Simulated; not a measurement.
# CdP2 (Pna2_1): V_P (site 1), q = +1, part 2 of 2

One charge state (+1) of a vacancy in CdP2 (Pna2_1), run in a cell of 24 host atoms with 1 P taken out.

Plane-wave PAW DFT, LDA; relaxation and single points of a defect supercell at fixed charge in a uniform background.

So far: The structure; Relaxation, LDA.

## 3. Single point on the relaxed structure

Level of this step: plane-wave PAW DFT, LDA; single point of a charged defect supercell on the structure relaxed with LDA; PAW set soft_1.

This run also reports how far each state near the gap is spread, and the spin density at the nuclei.

The input, qp1_M2.point/input.yaml:

```yaml
crystal:
  checkpoint: "../qp1_M2.relax.run"
  host: checkpoint
total_charge: 1
basis:
  ecutwfc: 420
  xc_grid: 2
hamiltonian:
  xc: lda
  pseudopotentials: { kind: paw, paw: { folder: soft_1 }, xc_functional: pbe }
kpoints:
  mp_grid: { grid: [2, 2, 2], shift: [0.5, 0.5, 0.5] }
magnetization:
  spin_polarized: true
  initial_magnetization: 2
  spin_locking: { lock_magnetization: hard }
scf:
  occupations: { method: fixed }
  max_iter: 80
output:
  forces: true
  eigenvalues: true
  charged_corrections:
    epsilon: [9.62, 10.11, 10.42]
    static_epsilon: [11.36, 12.08, 11.43]
    defect_position: [0.416733, 0.680085, 0.313739]
  eigenstates: { localisation: true }
  populations: true
  efg: {}
checkpoint:
  write: "../qp1_M2.point.run"
  compress: false
  write_wavefunctions: false
  write_every: 100000
```

On the command line:

```sh
$ dft run input.yaml --threads 8 --pin off --max-ram 15073MiB --backend cpu --events-out ev --progress --plain --runs-dir out
```

Numbers of over 12 decimals in the logs are rounded to 6 here.

Log:

```text
[...]
crystal.checkpoint: the structure is that of <dir>, a `relax` run, at its step 9: its result, under lda at a charge of 1 e; 23 atoms read, 2 with a starting moment; this run starts in the magnetic order that was found there; [...]
Cd: output.efg is read without spin–orbit coupling, which moves field gradients at and beside such atoms by some per cent and up to a factor of two; PAW files take it under magnetization.noncollinear and magnetization.spin_orbit
[...]
Crystal: 23 atoms, lattice volume = 531.409 Å³
Basis set: ecut = 420 eV, 10433 PW (Γ), exchange–correlation on 100×150×150 points (8 copies of the dense FFT grid, shifted against one another)
Bands: 142, of which v1, the nominal top of the filled ones, is band 117 counted from 1 (116 counted from 0)
Symmetry: 1 space group operations
[...]
k-points: 4 of 8 (time reversal used)
[...]
Starting moments: Σ|m| = 2 μB on 2 of 23 sites
[...]
SCF iter   1: F=—  HF=-75843.613563 eV  |F-HF|=—  |Δ(HF+E_count)|=         —  Δρ=1.85e-2 (↑1.78e-2 ↓1.85e-2)  dr2=1.01e1  dr2_m=1.07e-1  M=2.000 μB ∫|m|=2.016 μB  β_m=0.30  ethr=3.10e-3  ⟨swp⟩=6.0  Hψ=4402  notcnv=0  defer=167
[...]
SCF iter  10: F=-75840.512175 eV  HF=-75840.512175 eV  |F-HF|=2.36e-8  |Δ(HF+E_count)|=   5.55e-8  Δρ=1.23e-6 (↑1.13e-6 ↓1.23e-6)  dr2=5.90e-8  dr2_m=1.26e-10  M=2.000 μB ∫|m|=2.004 μB  ethr=4.27e-11  ⟨swp⟩=17.6  Hψ=7437  notcnv=0
SCF 1 converged in 10 iterations: F = -75840.512175 eV  dr2 = 5.90e-8
[...]
SCF converged after 10 iterations
[...]
Magnetization: 2.0000 μB (118.0000 up, 116.0000 down)
Absolute magnetization: 2.0060 μB (∫|ρ↑−ρ↓|, with the PAW one-centre terms)
[...]
Per-site moments (μB) at R_I (Å): [(0.017494, 1.031466), (0.00641789, 1.027525), (0.035405, 1.050274), [... 20 left out ...]
Free energy (F): -75840.512175 eV
[...]
Internal energy: -75840.512175 eV  (E = F + TS)
E sigma→0 (E₀):  -75840.512175 eV
Fermi energy:    7.331709 (↑ 7.596391, ↓ 7.067027) eV
[...]
--- Forces (eV/Å), atoms counted from 1 ---
  atom   1  Cd    -0.00322836    -0.00036931     0.00086413
  atom   2  Cd    -0.00150563    -0.00310549     0.00068802
  atom   3  Cd     0.00141143     0.00312140    -0.00114960
  [... 1 atom left out ...]
  atom   5  Cd     0.00153415    -0.00316183    -0.00082097
  atom   6  Cd    -0.00022102    -0.00091457     0.00020215
  atom   7  Cd     0.00118918    -0.00029213    -0.00157011
  atom   8  Cd    -0.00188048     0.00346665     0.00061687
  [... 4 atoms left out ...]
  atom  13  P     -0.00173225    -0.00108243    -0.00364859
  atom  14  P      0.00202160    -0.00453635     0.00525404
  [... 1 atom left out ...]
  atom  16  P      0.00069757    -0.00398354    -0.00078356
  [... 1 atom left out ...]
  atom  18  P      0.00067187     0.00273535    -0.00450255
  [... 5 atoms left out ...]
  max |Σ_I F_I| component: 3.47e-5 eV/Å
--- PAW observables at the nuclei: V_zz in 10²¹ V/m², potentials from the cell's mean, atoms counted from 1 ---
  atom   1  Cd V_zz =    -6.859010   η = 0.2400   by run symmetry: allowed
            electrostatic potential = -7704.118059 V   contact ρ = 1088966.422113 e/Å³   contact ρ_s (e/Å³): all electrons +0.738460, valence +0.759953
  [... 2 lines on atoms farther from the defect left out ...]
  atom   3  Cd V_zz =    +2.436728   η = 0.5273   by run symmetry: allowed
[...]
atom   5  Cd V_zz =    -9.390926   η = 0.7633   by run symmetry: allowed
[...]
atom   6  Cd V_zz =   +25.484470   η = 0.4577   by run symmetry: allowed
[...]
atom   7  Cd V_zz =   +25.013180   η = 0.4211   by run symmetry: allowed
[...]
atom   8  Cd V_zz =    +6.657348   η = 0.9039   by run symmetry: allowed
[...]
atom  13  P  V_zz =    +4.970357   η = 0.3039   by run symmetry: allowed
[...]
atom  14  P  V_zz =    +5.012043   η = 0.7060   by run symmetry: allowed
[...]
atom  16  P  V_zz =    -5.451988   η = 0.6268   by run symmetry: allowed
[...]
atom  18  P  V_zz =    -4.885108   η = 0.2801   by run symmetry: allowed
[...]
F Makov-Payne    = n/a  (the rows are of the electrons' constant alone; dft place-levels tells what screens the charge)
[...]
--- Band table (eV; the first three rows and the last of 8) ---
[...]
[... further k-points left out ...]
--- Löwdin populations: 23 sites ---
  site symbol       q [e]    m [muB]
     0     Cd     18.7922     0.0112
     1     Cd     18.7724     0.0049
     2     Cd     18.8186     0.0293
  [... 1 atom left out ...]
     4     Cd     18.8064     0.0077
     5     Cd     18.8706     0.0145
     6     Cd     18.8627     0.0131
     7     Cd     18.8035     0.0135
  [... 4 atoms left out ...]
    12      P      5.2841     0.2108
    13      P      5.3013     0.1529
  [... 1 atom left out ...]
    15      P      5.5902     0.3893
  [... 1 atom left out ...]
    17      P      5.5557     0.4273
  [... 5 atoms left out ...]
  spilling = 0.010941 (of n_electrons = 234.000000)
```

It took 19 s on 8 threads of Arm Neoverse V2, shared host; peak memory 2.7 GiB; 2.3 min of CPU time.

From eigenstates.tsv, first k-point; energies on the run's zero. The participation number counts the atoms that a state is spread over, of 23; bands count from 0.

```tsv
spin	band	energy (eV)	occupation	participation	largest share on	share
down	110	6.184	1.00	16.4	P16	0.11
down	111	6.221	1.00	16.8	P11	0.14
down	112	6.362	1.00	17.8	P16	0.12
down	113	6.700	1.00	17.4	P9	0.11
down	114	6.849	1.00	15.8	P10	0.14
down	115	7.067	1.00	16.4	P18	0.11
down	116	7.264	0.00	14.6	P18	0.15
down	117	7.856	0.00	10.0	P16	0.22
down	118	8.859	0.00	20.7	Cd6	0.09
down	119	9.132	0.00	18.6	Cd7	0.12
down	120	9.240	0.00	20.9	P20	0.07
up	112	6.264	1.00	18.6	P16	0.10
up	113	6.622	1.00	17.4	P9	0.11
up	114	6.774	1.00	15.9	P10	0.14
up	115	6.980	1.00	16.9	P17	0.11
up	116	7.100	1.00	15.6	P18	0.14
up	117	7.596	1.00	10.3	P16	0.22
up	118	8.798	0.00	20.4	Cd6	0.10
up	119	9.066	0.00	18.3	Cd7	0.13
up	120	9.176	0.00	21.0	P20	0.07
up	121	9.275	0.00	19.6	P18	0.08
up	122	9.329	0.00	19.9	Cd6	0.09
```

Under LDA at the first k-point of a 2×2×2 shifted mesh, the highest filled state is spin up, spread over 10 of 23 atoms, and the lowest empty one, 0.33 eV below it, is spin down, spread over 15 of 23 atoms.

Valence electrons by atom (Löwdin), nearest atoms first, with the excess over far atoms of the same element, which can also hold differences between inequivalent host sites (the log counts sites from 0):

```tsv
atom	distance from the centre (Å)	electrons	excess
P18	1.83	5.556	0.172
P16	1.98	5.590	0.206
Cd7	2.78	18.863	0.085
Cd6	2.86	18.871	0.093
P14	3.43	5.301	-0.082
P13	3.43	5.284	-0.100
Cd5	3.64	18.806	0.028
Cd8	3.72	18.804	0.025
```

The largest moments in the atoms' spheres: P18 0.17, P16 0.15, P13 0.08, P14 0.06, Cd3 0.04, P9 0.03 μB.

Isotropic hyperfine couplings from the contact spin densities (Fermi contact term with core polarisation, no dipolar part), the largest:

```tsv
atom	isotope	distance from the centre (Å)	contact spin density (e/Å³)	A (MHz)
Cd3	111Cd	3.80	3.04	-214.2
P18	31P	1.83	1.45	195.1
P16	31P	1.98	1.36	182.3
Cd6	111Cd	2.86	1.91	-134.9
Cd7	111Cd	2.78	1.45	-102.6
Cd8	111Cd	3.72	0.764	-53.9
P9	31P	6.02	0.400	53.7
Cd1	111Cd	3.89	0.738	-52.1
Cd4	111Cd	4.78	0.531	-37.4
P19	31P	4.04	0.277	37.2
```

## 4. A series in cutoff

qp1_M2.s0/input.yaml, as its differences from qp1_M2.point/input.yaml of step 3:

```diff
@@ -5,3 +5,3 @@
 basis:
-  ecutwfc: 420
+  ecutwfc: 200
   xc_grid: 2
@@ -26,7 +26,4 @@
     defect_position: [0.416733, 0.680085, 0.313739]
-  eigenstates: { localisation: true }
-  populations: true
-  efg: {}
 checkpoint:
-  write: "../qp1_M2.point.run"
+  write: "../qp1_M2.s0.run"
   compress: false
```

Single points on the same structure, on Arm Neoverse V2, shared host:

```tsv
setting	threads	energy less the last (eV)	largest force (eV/Å)	SCF cycles	time	peak memory (GiB)
200	8	70.7482	0.109	10	5.8 s	1.1
300	8	0.9728	0.023	10	9.9 s	1.8
460	8	0.0146	0.010	10	19 s	3.1
600	8	0.0045	0.010	10	28 s	4.3
700	8	0.0008	0.010	10	33 s	5.3
800	8	0.0000	0.010	10	40 s	6.4
```

From the caveats of place-levels on the LDA run of this state at a 2×2×2 shifted mesh, each cut to its opening words:

- charge +1 (2 μB): it parts from the run at its places by a charge that spreads by about 3 Å along one vector (1.2 Å or more is wide), by its potential at epsilon [9.62, 10.11, [...]
- charge +1 (2 μB): the far atoms show a dipole or second moment of the defect's charge, for which the correction takes or leaves out 0.052 eV: further moments aren't read, and [...]
- charge +1 (2 μB): it set out from the moments of a save, which an earlier run chose
- charge +1 (2 μB): its moments are held at its close (magnetization.spin_locking), by a field of 0.262 eV a Bohr magneton, and its energy and levels are of the state that this [...]
- charge +1 (2 μB): filled levels lie above empty ones at the fixed electron count

## 5. Results

| Property | Result |
| --- | --- |
| charge | +1 |
| total moment | 2.00 μB, locked in the input |
| energy over the lowest state of this charge, uncorrected | 0.87 eV |
| energy gained in the first finished relaxation of this state as set up | 0.44 eV, from the randomly displaced start |
| largest displacement from the ideal sites | 0.33 Å |
| atoms nearest to the centre | P 1.83, P 1.98, Cd 2.78, Cd 2.86, P 3.43, P 3.43 Å |
| highest filled state at the first k-point | spin up, spread over 10 of 23 atoms |
| lowest empty state at the first k-point | 0.33 eV below it, spin down, spread over 15 of 23 atoms |

In words: At charge +1 the cell relaxes by 0.44 eV from its start (a figure that depends in part on that start) in its first finished relaxation; after the last one (LDA) atoms stand up to 0.33 Å from the ideal sites; at the first k-point the highest filled state is spread over 10 of 23 atoms and the lowest empty one lies 0.33 eV below it. place-levels (LDA) holds charge +1 at 0 μB (lowest) and 2 μB (0.82 eV over the lowest), and puts (+1/0) at 0.59 eV above the valence top, with a gap of 1.31 eV. Another run of this charge, with another spin or start, lies 0.87 eV lower under LDA at a 2×2×2 shifted mesh, so this is not the ground state. The energy fell by 0.437 eV from the randomly displaced start; against the sites as typed, P18 ends farthest off, by 0.33 Å, once the mean shift is taken out. Under LDA the spin or a carrier reads as spread out; as far as it is, those hyperfine couplings shrink as the cell grows and aren't those of a centre alone. What this leaves open: the images are only 7.4 Å apart; LDA makes the gap too small and tends to spread out bound carriers; spin–orbit coupling, which can matter with heavy atoms, is left out.

[Logs are printed without paths, hosts, clocks, repeated set-up lines and the standing remarks that a program may print on its own settings, such as how far it seeks lower states.]

[Hosts, paths, dates, database ids (printed as entryN), source tags and the programs' standing remarks are cut or masked in the printed files.]

[A defect's name tells the site on which it was built; relaxed atoms can leave that site.]

[For some hosts the program warned that the k-mesh of the response run may be too coarse for force constants and the static dielectric constant; such warnings are not shown here.]
